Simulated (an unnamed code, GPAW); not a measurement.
**SnS2 (model structure): converging an optical spectrum**

Aim: the cheapest settings that give the static response of SnS2 (model structure) within 1 % of the best run. The cell is first relaxed with the unnamed code.

Method: DFT, PBE, plane-wave PAW (GPAW data sets), scalar-relativistic, RPA, optical limit, in GPAW 26.7.0.

This is a report of a sequence of runs, with most program output left out.

### 1. The starting structure

The cell holds 3 atoms: 1 Sn and 2 S. Cell: a = 3.668 Å, b = 3.668 Å, c = 29.711 Å, α = 90.0°, β = 90.0°, γ = 90.0°. All Ge replaced by Sn in a single layer of GeS2. Vacuum lies along c. The height across the vacuum is the one that the program set for its solve, not the one typed.

As a file:

```cif
data_structure
_symmetry_space_group_name_H-M 'P 1'
_symmetry_Int_Tables_number 1
_cell_length_a 3.6681
_cell_length_b 3.6681
_cell_length_c 29.7112
_cell_angle_alpha 90.000
_cell_angle_beta 90.000
_cell_angle_gamma 90.000
_cell_volume 399.75
loop_
_atom_site_label
_atom_site_type_symbol
_atom_site_fract_x
_atom_site_fract_y
_atom_site_fract_z
_atom_site_occupancy
Sn1 Sn 0.00000 0.50000 0.31655 1
S2 S 0.00000 0.00000 0.36629 1
S3 S 0.50000 0.50000 0.26681 1
```

### 2. Relaxation

The structure was built or cut out here, so it is relaxed before any spectrum is computed.

input.yaml

```yaml
crystal:
  lattice:
    - [3.66805766, 0.0, 0.0]
    - [0.0, 3.66805766, 0.0]
    - [0.0, 0.0, 18.80997154]
  atoms:
    - { symbol: Sn, position: [0.0, 0.5, 0.5] }
    - { symbol: S, position: [0.0, 0.0, 0.57856416] }
    - { symbol: S, position: [0.5, 0.5, 0.42143584] }
  periodic: [true, true, false]
kpoints:
  mp_grid: { grid: [6, 6, 1] }
scf:
  occupations: { method: fermi_dirac, width: 0.05 }
hamiltonian:
  xc: pbe
output:
  forces: true
  stress: true
relax:
  f_tol: 0.02
  max_steps: 50
  cell: {}
```

Launch:

```bash
$ dft run input.yaml --threads 1 --pin off --max-ram 5120MiB --backend cpu --events-out ev --progress --plain --runs-dir out
```

The job ended after 23 s (1 thread of Arm Neoverse V2, shared host; peak memory 0.46 GiB).

The relaxation ends with a largest force component of 0.0038 eV/Å.

### 3. Ground state

First the ground state: is it a metal or has it a gap?

The cell differs from the one that the last finished run ended in (c 29.711 → 18.810 Å).

gs.py

```python
from ase import Atoms
from ase.dft.bandgap import bandgap
from gpaw import GPAW, PW, FermiDirac

atoms = Atoms(['Sn', 'S', 'S'],
              cell=[[3.784189407200, 0.000000000000, 0.000000000000],
                    [0.000000000000, 3.784189407200, 0.000000000000],
                    [0.000000000000, 0.000000000000, 18.809971540000]],
              scaled_positions=[[0.000000000000, 0.500000000000, 0.500000000000],
                                [0.000000000000, 1.000000000000, 0.581797227500],
                                [0.500000000000, 0.500000000000, 0.418202772500]],
              pbc=[True, True, False])
atoms.calc = GPAW(mode=PW(500), xc='PBE', kpts={'size': (6, 6, 1), 'gamma': True},
                  occupations=FermiDirac(0.05), maxiter=150, txt='gs.txt')
print('energy (eV)', atoms.get_potential_energy())
print('Fermi level (eV)', atoms.calc.get_fermi_level())
print('valence electrons', atoms.calc.get_number_of_electrons())
print('gap (eV)', bandgap(atoms.calc, output=None)[0])
print('direct gap (eV)', bandgap(atoms.calc, direct=True, output=None)[0])
atoms.calc.write('gs.gpw')
```

Launch:

```bash
$ OMP_NUM_THREADS=1 python gs.py
```

There is a gap, 1.43 eV on this mesh (points off the mesh can give less), so no carriers' term is needed.

### 4. Bands for the response

The response needs many more empty bands than the density does.

nscf.py

```python
from ase.dft.bandgap import bandgap
from gpaw import GPAW, FermiDirac

calc = GPAW('gs.gpw').fixed_density(kpts={'size': (15, 15, 1), 'gamma': True}, nbands=71, convergence={'bands': 65},
                                    occupations=FermiDirac(0.001), txt='nscf.txt')
print('gap (eV)', bandgap(calc, output=None)[0])
print('direct gap (eV)', bandgap(calc, direct=True, output=None)[0])
print('top band over the Fermi level (eV)', min(calc.get_eigenvalues(kpt=k)[64] for k in range(len(calc.get_ibz_k_points()))) - calc.get_fermi_level())
calc.write('full.gpw', mode='all')
```

Launch:

```bash
$ OMP_NUM_THREADS=1 python nscf.py
```

### 5. Dielectric function, RPA

Transitions between filled and empty bands, summed over the zone, give the optical response, so mesh, band count and broadening shape it.

The induced potential is part of this response.

df.py

```python
from gpaw.response.df import DielectricFunction

df = DielectricFunction('full.gpw', frequencies={'type': 'nonlinear', 'domega0': 0.03, 'omega2': 8},
                        ecut=60,
                        eta=0.15,
                        nbands=65,
                        truncation='2D',
                        txt='df.txt')
for direction in ['x']:
    df.get_polarizability(xc='RPA', direction=direction, filename=f'df_{direction}.csv')
```

Launch:

```bash
$ OMP_NUM_THREADS=1 python df.py
```

Values under the direct gap are tails of Lorentzian lines. Absorbance of the free sheet, E ∥ x against photon energy; read off at these points:

| photon energy (eV) | absorbance of the free sheet, E ∥ x (%) |
| --- | --- |
| 0.000 | 0 |
| 0.250 | 0.00141 |
| 0.500 | 0.00596 |
| 0.750 | 0.0149 |
| 1.000 | 0.0315 |
| 1.250 | 0.0663 |
| 1.500 | 0.171 |
| 1.750 | 0.577 |
| 2.000 | 1.05 |
| 2.250 | 0.947 |
| 2.500 | 0.584 |
| 2.750 | 0.630 |
| 3.000 | 0.813 |
| 3.250 | 1.29 |
| 3.500 | 1.82 |
| 3.750 | 4.03 |
| 4.000 | 7.78 |
| 4.250 | 8.16 |
| 4.380 | 9.13 |
| 4.500 | 7.80 |
| 4.750 | 6.44 |
| 5.000 | 10.2 |
| 5.125 | 11.4 |
| 5.250 | 10.3 |
| 5.500 | 8.08 |
| 5.715 | 9.28 |
| 5.750 | 9.27 |
| 6.000 | 7.22 |
| 6.250 | 6.67 |
| 6.500 | 7.61 |
| 6.750 | 8.10 |
| 7.000 | 7.79 |
| 7.250 | 7.71 |
| 7.500 | 7.68 |
| 7.750 | 8.45 |
| 8.000 | 9.20 |
| 8.250 | 9.57 |
| 8.500 | 8.21 |
| 8.750 | 6.73 |
| 9.000 | 6.97 |
| 9.218 | 8.10 |
| 9.250 | 8.05 |
| 9.500 | 7.19 |
| 9.750 | 6.33 |
| 10.000 | 5.54 |
| 10.250 | 4.95 |
| 10.500 | 4.95 |
| 10.750 | 5.30 |
| 11.000 | 5.68 |
| 11.250 | 6.11 |
| 11.500 | 6.16 |
| 11.750 | 5.97 |
| 12.000 | 5.46 |
| 12.250 | 5.00 |
| 12.500 | 4.43 |
| 12.750 | 3.68 |
| 13.000 | 3.46 |
| 13.250 | 3.37 |
| 13.500 | 3.08 |
| 13.750 | 2.98 |
| 14.000 | 2.83 |
| 14.250 | 2.66 |
| 14.500 | 2.56 |
| 14.750 | 2.64 |

The most distinct maxima of the absorbance of the free sheet, E ∥ x lie at 4.38, 5.12, 8.27, 9.22 and 11.40 eV, the highest at 5.12 eV. 

### 6. K-mesh of the sum at mesh points

A plain sum over mesh points converges slowly, because sharp features of the joint density of states are sampled at few places.

df.py is that of step 5.

Each run of this series follows a band step on its own mesh, and only the first axis is run.

| k-mesh of the sum at mesh points | static polarisability along x (Å) | against the last (%) | curve against the last (%) |
| --- | --- | --- | --- |
| 6×6×1 | 2.223 | +7.62 | 19.2 |
| 8×8×1 | 2.112 | +2.25 | 12.1 |
| 15×15×1 | 2.066 | +0.00 | 0.0 |

The curve's departure is the area between Im ε of a run and of the last, over the area under the last, as far as both reach.

The absorbance of the free sheet has structure finer than the step of the table below, so its rows give means over 0.5 eV, whole bins alone (the curve runs from 0 to 15.0 eV). Peaks (eV: height): 6×6×1 4.02: 13.0, 5.66: 11.2, 6.82: 10.4, 7.97: 9.65, 9.82: 8.66, 11.48: 6.38; 8×8×1 4.02: 10.1, 5.08: 12.9, 5.87: 9.40, 8.15: 10.2, 9.48: 8.36, 11.33: 6.97; 15×15×1 4.38: 9.13, 5.12: 11.4, 8.27: 9.58, 9.22: 8.10, 11.40: 6.39.

The runs together. Absorbance of the free sheet against photon energy; means over each step:

| photon energy (eV) | 6×6×1 (%) | 8×8×1 (%) | 15×15×1 (%) |
| --- | --- | --- | --- |
| 0.5 | 0.00892 | 0.00753 | 0.00668 |
| 1.0 | 0.0505 | 0.0409 | 0.0344 |
| 1.5 | 0.435 | 0.318 | 0.225 |
| 2.0 | 1.16 | 0.944 | 0.920 |
| 2.5 | 0.527 | 0.635 | 0.662 |
| 3.0 | 1.08 | 0.930 | 0.877 |
| 3.5 | 2.83 | 2.62 | 2.12 |
| 4.0 | 10.5 | 8.22 | 7.13 |
| 4.5 | 4.96 | 5.06 | 7.53 |
| 5.0 | 8.39 | 10.6 | 9.56 |
| 5.5 | 9.51 | 8.28 | 8.78 |
| 6.0 | 7.08 | 7.85 | 7.56 |
| 6.5 | 7.27 | 7.76 | 7.55 |
| 7.0 | 8.97 | 7.97 | 7.90 |
| 7.5 | 7.34 | 7.47 | 7.85 |
| 8.0 | 9.16 | 9.37 | 9.08 |
| 8.5 | 7.82 | 8.05 | 8.23 |
| 9.0 | 6.83 | 7.29 | 7.17 |
| 9.5 | 6.88 | 7.56 | 7.20 |
| 10.0 | 7.10 | 5.09 | 5.58 |
| 10.5 | 5.66 | 4.79 | 5.02 |
| 11.0 | 4.75 | 5.70 | 5.65 |
| 11.5 | 5.92 | 6.59 | 6.20 |
| 12.0 | 5.36 | 5.30 | 5.47 |
| 12.5 | 4.29 | 4.52 | 4.37 |
| 13.0 | 3.49 | 3.36 | 3.49 |
| 13.5 | 3.26 | 3.09 | 3.13 |
| 14.0 | 2.88 | 2.89 | 2.82 |
| 14.5 | 2.66 | 2.44 | 2.60 |

The last two runs still differ by 2.2 %, so the k-mesh of the sum at mesh points isn't converged to 1 % within this series. The curve still moves by 12 % between the last two runs.

### 7. Number of bands

Each empty band adds transitions at higher energy and a little to the static response.

Edit df.py of step 6 so:

```diff
@@ -5,3 +5,3 @@
                         eta=0.15,
-                        nbands=65,
+                        nbands=17,
                         truncation='2D',
```

The other runs of the series differ from it in this setting alone.

| number of bands | static polarisability along x (Å) | against the last (%) | main peak (eV) |
| --- | --- | --- | --- |
| 17 bands | 1.754 | -15.08 | 5.16 |
| 21 bands | 1.909 | -7.58 | 5.15 |
| 29 bands | 2.037 | -1.38 | 5.14 |
| 44 bands | 2.054 | -0.56 | 5.13 |
| 65 bands | 2.066 | +0.00 | 5.13 |

The runs together. Absorbance of the free sheet against photon energy; read off at these points:

| photon energy (eV) | 17 bands (%) | 29 bands (%) | 65 bands (%) |
| --- | --- | --- | --- |
| 0.20 | 8.4e-4 | 8.9e-4 | 9.0e-4 |
| 0.30 | 0.00190 | 0.00202 | 0.00205 |
| 0.40 | 0.00344 | 0.00367 | 0.00371 |
| 0.50 | 0.00553 | 0.00589 | 0.00596 |
| 0.60 | 0.00824 | 0.00879 | 0.00889 |
| 0.70 | 0.0117 | 0.0125 | 0.0126 |
| 0.80 | 0.0161 | 0.0172 | 0.0174 |
| 0.90 | 0.0218 | 0.0232 | 0.0235 |
| 1.00 | 0.0291 | 0.0311 | 0.0315 |
| 1.10 | 0.0389 | 0.0416 | 0.0421 |
| 1.20 | 0.0524 | 0.0561 | 0.0567 |
| 1.30 | 0.0720 | 0.0773 | 0.0782 |
| 1.40 | 0.103 | 0.111 | 0.112 |
| 1.50 | 0.157 | 0.169 | 0.171 |
| 1.60 | 0.259 | 0.279 | 0.282 |
| 1.70 | 0.429 | 0.463 | 0.469 |
| 1.80 | 0.628 | 0.677 | 0.686 |
| 1.90 | 0.832 | 0.897 | 0.907 |
| 2.00 | 0.965 | 1.04 | 1.05 |
| 2.10 | 0.928 | 0.999 | 1.00 |
| 2.20 | 0.904 | 0.974 | 0.977 |
| 2.30 | 0.809 | 0.874 | 0.874 |
| 2.40 | 0.629 | 0.684 | 0.684 |
| 2.50 | 0.530 | 0.582 | 0.584 |
| 2.60 | 0.506 | 0.558 | 0.561 |
| 2.70 | 0.531 | 0.588 | 0.594 |
| 2.80 | 0.599 | 0.667 | 0.675 |
| 2.90 | 0.659 | 0.737 | 0.746 |
| 3.00 | 0.716 | 0.799 | 0.813 |
| 3.10 | 0.843 | 0.945 | 0.965 |
| 3.20 | 1.03 | 1.15 | 1.18 |
| 3.30 | 1.23 | 1.37 | 1.39 |
| 3.40 | 1.39 | 1.52 | 1.54 |
| 3.50 | 1.66 | 1.79 | 1.82 |
| 3.60 | 2.23 | 2.38 | 2.42 |
| 3.70 | 3.19 | 3.33 | 3.38 |
| 3.80 | 4.57 | 4.70 | 4.78 |
| 3.90 | 6.06 | 6.20 | 6.30 |
| 4.00 | 7.52 | 7.67 | 7.78 |
| 4.10 | 8.39 | 8.52 | 8.63 |
| 4.20 | 8.02 | 8.13 | 8.21 |
| 4.30 | 8.30 | 8.38 | 8.47 |
| 4.38 | 8.99 | 9.05 | 9.13 |
| 4.40 | 8.95 | 9.01 | 9.07 |
| 4.50 | 7.67 | 7.74 | 7.80 |
| 4.60 | 5.91 | 6.08 | 6.19 |
| 4.70 | 5.46 | 5.78 | 6.01 |
| 4.80 | 6.17 | 6.67 | 7.04 |
| 4.90 | 7.36 | 8.04 | 8.50 |
| 5.00 | 9.01 | 9.74 | 10.2 |
| 5.10 | 10.5 | 11.0 | 11.3 |
| 5.12 | 10.7 | 11.2 | 11.4 |
| 5.17 | 10.8 | 11.2 | 11.2 |
| 5.20 | 10.7 | 10.9 | 10.9 |
| 5.30 | 9.63 | 9.61 | 9.58 |

From 44 bands on, the result stays within 1 % of the last run.

### 8. Local-field cutoff

This series holds local fields. The dielectric matrix grows with this cutoff, and its cost grows faster.

Edit df.py of step 7 so:

```diff
@@ -3,5 +3,5 @@
 df = DielectricFunction('full.gpw', frequencies={'type': 'nonlinear', 'domega0': 0.03, 'omega2': 8},
-                        ecut=60,
+                        ecut=10,
                         eta=0.15,
-                        nbands=17,
+                        nbands=65,
                         truncation='2D',
```

The other runs of the series differ from it in this setting alone.

| local-field cutoff | static polarisability along x (Å) | against the last (%) | main peak (eV) | curve against the last (%) |
| --- | --- | --- | --- | --- |
| 10 eV | 2.51 | +23.90 | 4.98 | 27.4 |
| 20 eV | 2.155 | +6.34 | 5.08 | 7.6 |
| 40 eV | 2.117 | +4.49 | 5.09 | 6.7 |
| 60 eV | 2.066 | +1.95 | 5.13 | 2.4 |
| 100 eV | 2.026 | +0.00 | 5.15 | 0.0 |

The absorbance of the free sheet has structure finer than the step of the table below, so its rows give means over 0.25 eV, whole bins alone (the curve runs from 0 to 15.0 eV). Peaks (eV: height): 10 eV 4.068: 11.0, 4.981: 12.8, 8.026: 12.3, 9.153: 10.4, 10.881: 8.95; 40 eV 4.068: 9.54, 5.077: 11.1, 8.269: 9.38, 9.218: 7.86, 11.403: 6.52; 100 eV 4.380: 8.91, 5.173: 11.4, 8.269: 9.78, 9.218: 8.21, 11.403: 6.39.

The runs together. Absorbance of the free sheet against photon energy; means over each step:

| photon energy (eV) | 10 eV (%) | 40 eV (%) | 100 eV (%) |
| --- | --- | --- | --- |
| 0.25 | 0.00187 | 0.00165 | 0.00147 |
| 0.50 | 0.00740 | 0.00655 | 0.00584 |
| 0.75 | 0.0182 | 0.0162 | 0.0144 |
| 1.00 | 0.0385 | 0.0345 | 0.0305 |
| 1.25 | 0.0817 | 0.0739 | 0.0649 |
| 1.50 | 0.219 | 0.199 | 0.173 |
| 1.75 | 0.681 | 0.628 | 0.542 |
| 2.00 | 1.11 | 1.07 | 0.939 |
| 2.25 | 0.962 | 0.968 | 0.861 |
| 2.50 | 0.664 | 0.652 | 0.568 |
| 2.75 | 0.771 | 0.707 | 0.586 |
| 3.00 | 1.07 | 0.934 | 0.764 |
| 3.25 | 1.64 | 1.43 | 1.16 |
| 3.50 | 2.54 | 2.17 | 1.75 |
| 3.75 | 5.84 | 4.93 | 3.82 |
| 4.00 | 10.1 | 8.71 | 7.16 |
| 4.25 | 10.1 | 8.92 | 8.18 |
| 4.50 | 8.73 | 7.35 | 7.63 |
| 4.75 | 9.96 | 6.75 | 6.46 |
| 5.00 | 12.5 | 10.2 | 9.74 |
| 5.25 | 10.8 | 9.62 | 10.5 |
| 5.50 | 10.4 | 8.17 | 8.36 |
| 5.75 | 8.99 | 8.89 | 8.94 |
| 6.00 | 7.19 | 7.09 | 7.40 |
| 6.25 | 8.34 | 6.59 | 6.70 |
| 6.50 | 10.4 | 7.58 | 7.54 |
| 6.75 | 10.5 | 7.95 | 8.17 |
| 7.00 | 10.1 | 7.65 | 7.98 |
| 7.25 | 10.3 | 7.56 | 7.79 |
| 7.50 | 11.1 | 7.63 | 7.74 |
| 7.75 | 11.4 | 8.10 | 8.57 |
| 8.00 | 12.1 | 8.88 | 9.37 |
| 8.25 | 11.4 | 9.26 | 9.67 |
| 8.50 | 9.33 | 8.01 | 8.41 |
| 8.75 | 8.21 | 6.63 | 6.95 |
| 9.00 | 9.47 | 6.85 | 7.14 |
| 9.25 | 9.68 | 7.71 | 8.05 |
| 9.50 | 8.02 | 7.00 | 7.31 |
| 9.75 | 7.10 | 6.10 | 6.42 |
| 10.00 | 6.48 | 5.40 | 5.64 |
| 10.25 | 6.31 | 4.86 | 5.05 |
| 10.50 | 7.29 | 4.84 | 5.04 |
| 10.75 | 8.53 | 5.18 | 5.38 |
| 11.00 | 8.42 | 5.69 | 5.67 |
| 11.25 | 7.44 | 6.23 | 6.09 |
| 11.50 | 6.23 | 6.37 | 6.20 |
| 11.75 | 5.07 | 6.14 | 5.91 |
| 12.00 | 4.28 | 5.62 | 5.43 |
| 12.25 | 3.77 | 5.05 | 4.99 |
| 12.50 | 3.50 | 4.42 | 4.41 |
| 12.75 | 3.22 | 3.75 | 3.73 |
| 13.00 | 3.31 | 3.50 | 3.49 |
| 13.25 | 3.29 | 3.36 | 3.39 |
| 13.50 | 3.22 | 3.09 | 3.12 |
| 13.75 | 3.20 | 2.95 | 2.98 |
| 14.00 | 3.16 | 2.83 | 2.83 |
| 14.25 | 2.95 | 2.69 | 2.64 |
| 14.50 | 3.04 | 2.63 | 2.56 |
| 14.75 | 3.03 | 2.69 | 2.59 |

The last two runs still differ by 2.0 %, so the local-field cutoff isn't converged to 1 % within this series. The whole curve is within 5 % from 60 eV on.

### 9. Outcome

```yaml
k_mesh_of_the_sum_at_mesh_points: not converged (2.066 Å)
number_of_bands: 44 bands (2.054 Å)
local_field_cutoff: not converged (2.026 Å)
```

What this shows: Settings that hold the static response within 1 %: number of bands: 44 bands. Not converged here: local-field cutoff and k-mesh of the sum at mesh points. The static response is most sensitive to the local-field cutoff, where the cheapest run is off by 23.9 %. For the whole curve within 5 %: local-field cutoff: 60 eV. Converging each setting alone doesn't prove that they hold together. Convergence concerns the numerics only. Excitons and phonon-assisted transitions are missing; PBE gaps are as a rule too small, which pulls the onset down and the polarisability up. Spin-orbit coupling is left out although heavy atoms are present. The sum runs over mesh points, so small or evenly spaced maxima can still be ripples of the mesh. GPAW gives the polarisability directly, with the Coulomb interaction cut off across the sheet. Besides steps told in other documents, this task had 1 step that the program refused or didn't finish and 1 step that ran out of time; those not told in a step above aren't shown.

[Machine, clock and banner lines and Python warnings are left out of the logs.]

[Logs are printed without paths, hosts, clocks, repeated set-up lines and the standing remarks that a program may print on its own settings, such as how far it seeks lower states.]

[Hosts, paths, dates, database ids (printed as entryN), source tags and the programs' standing remarks are cut or masked in the printed files.]
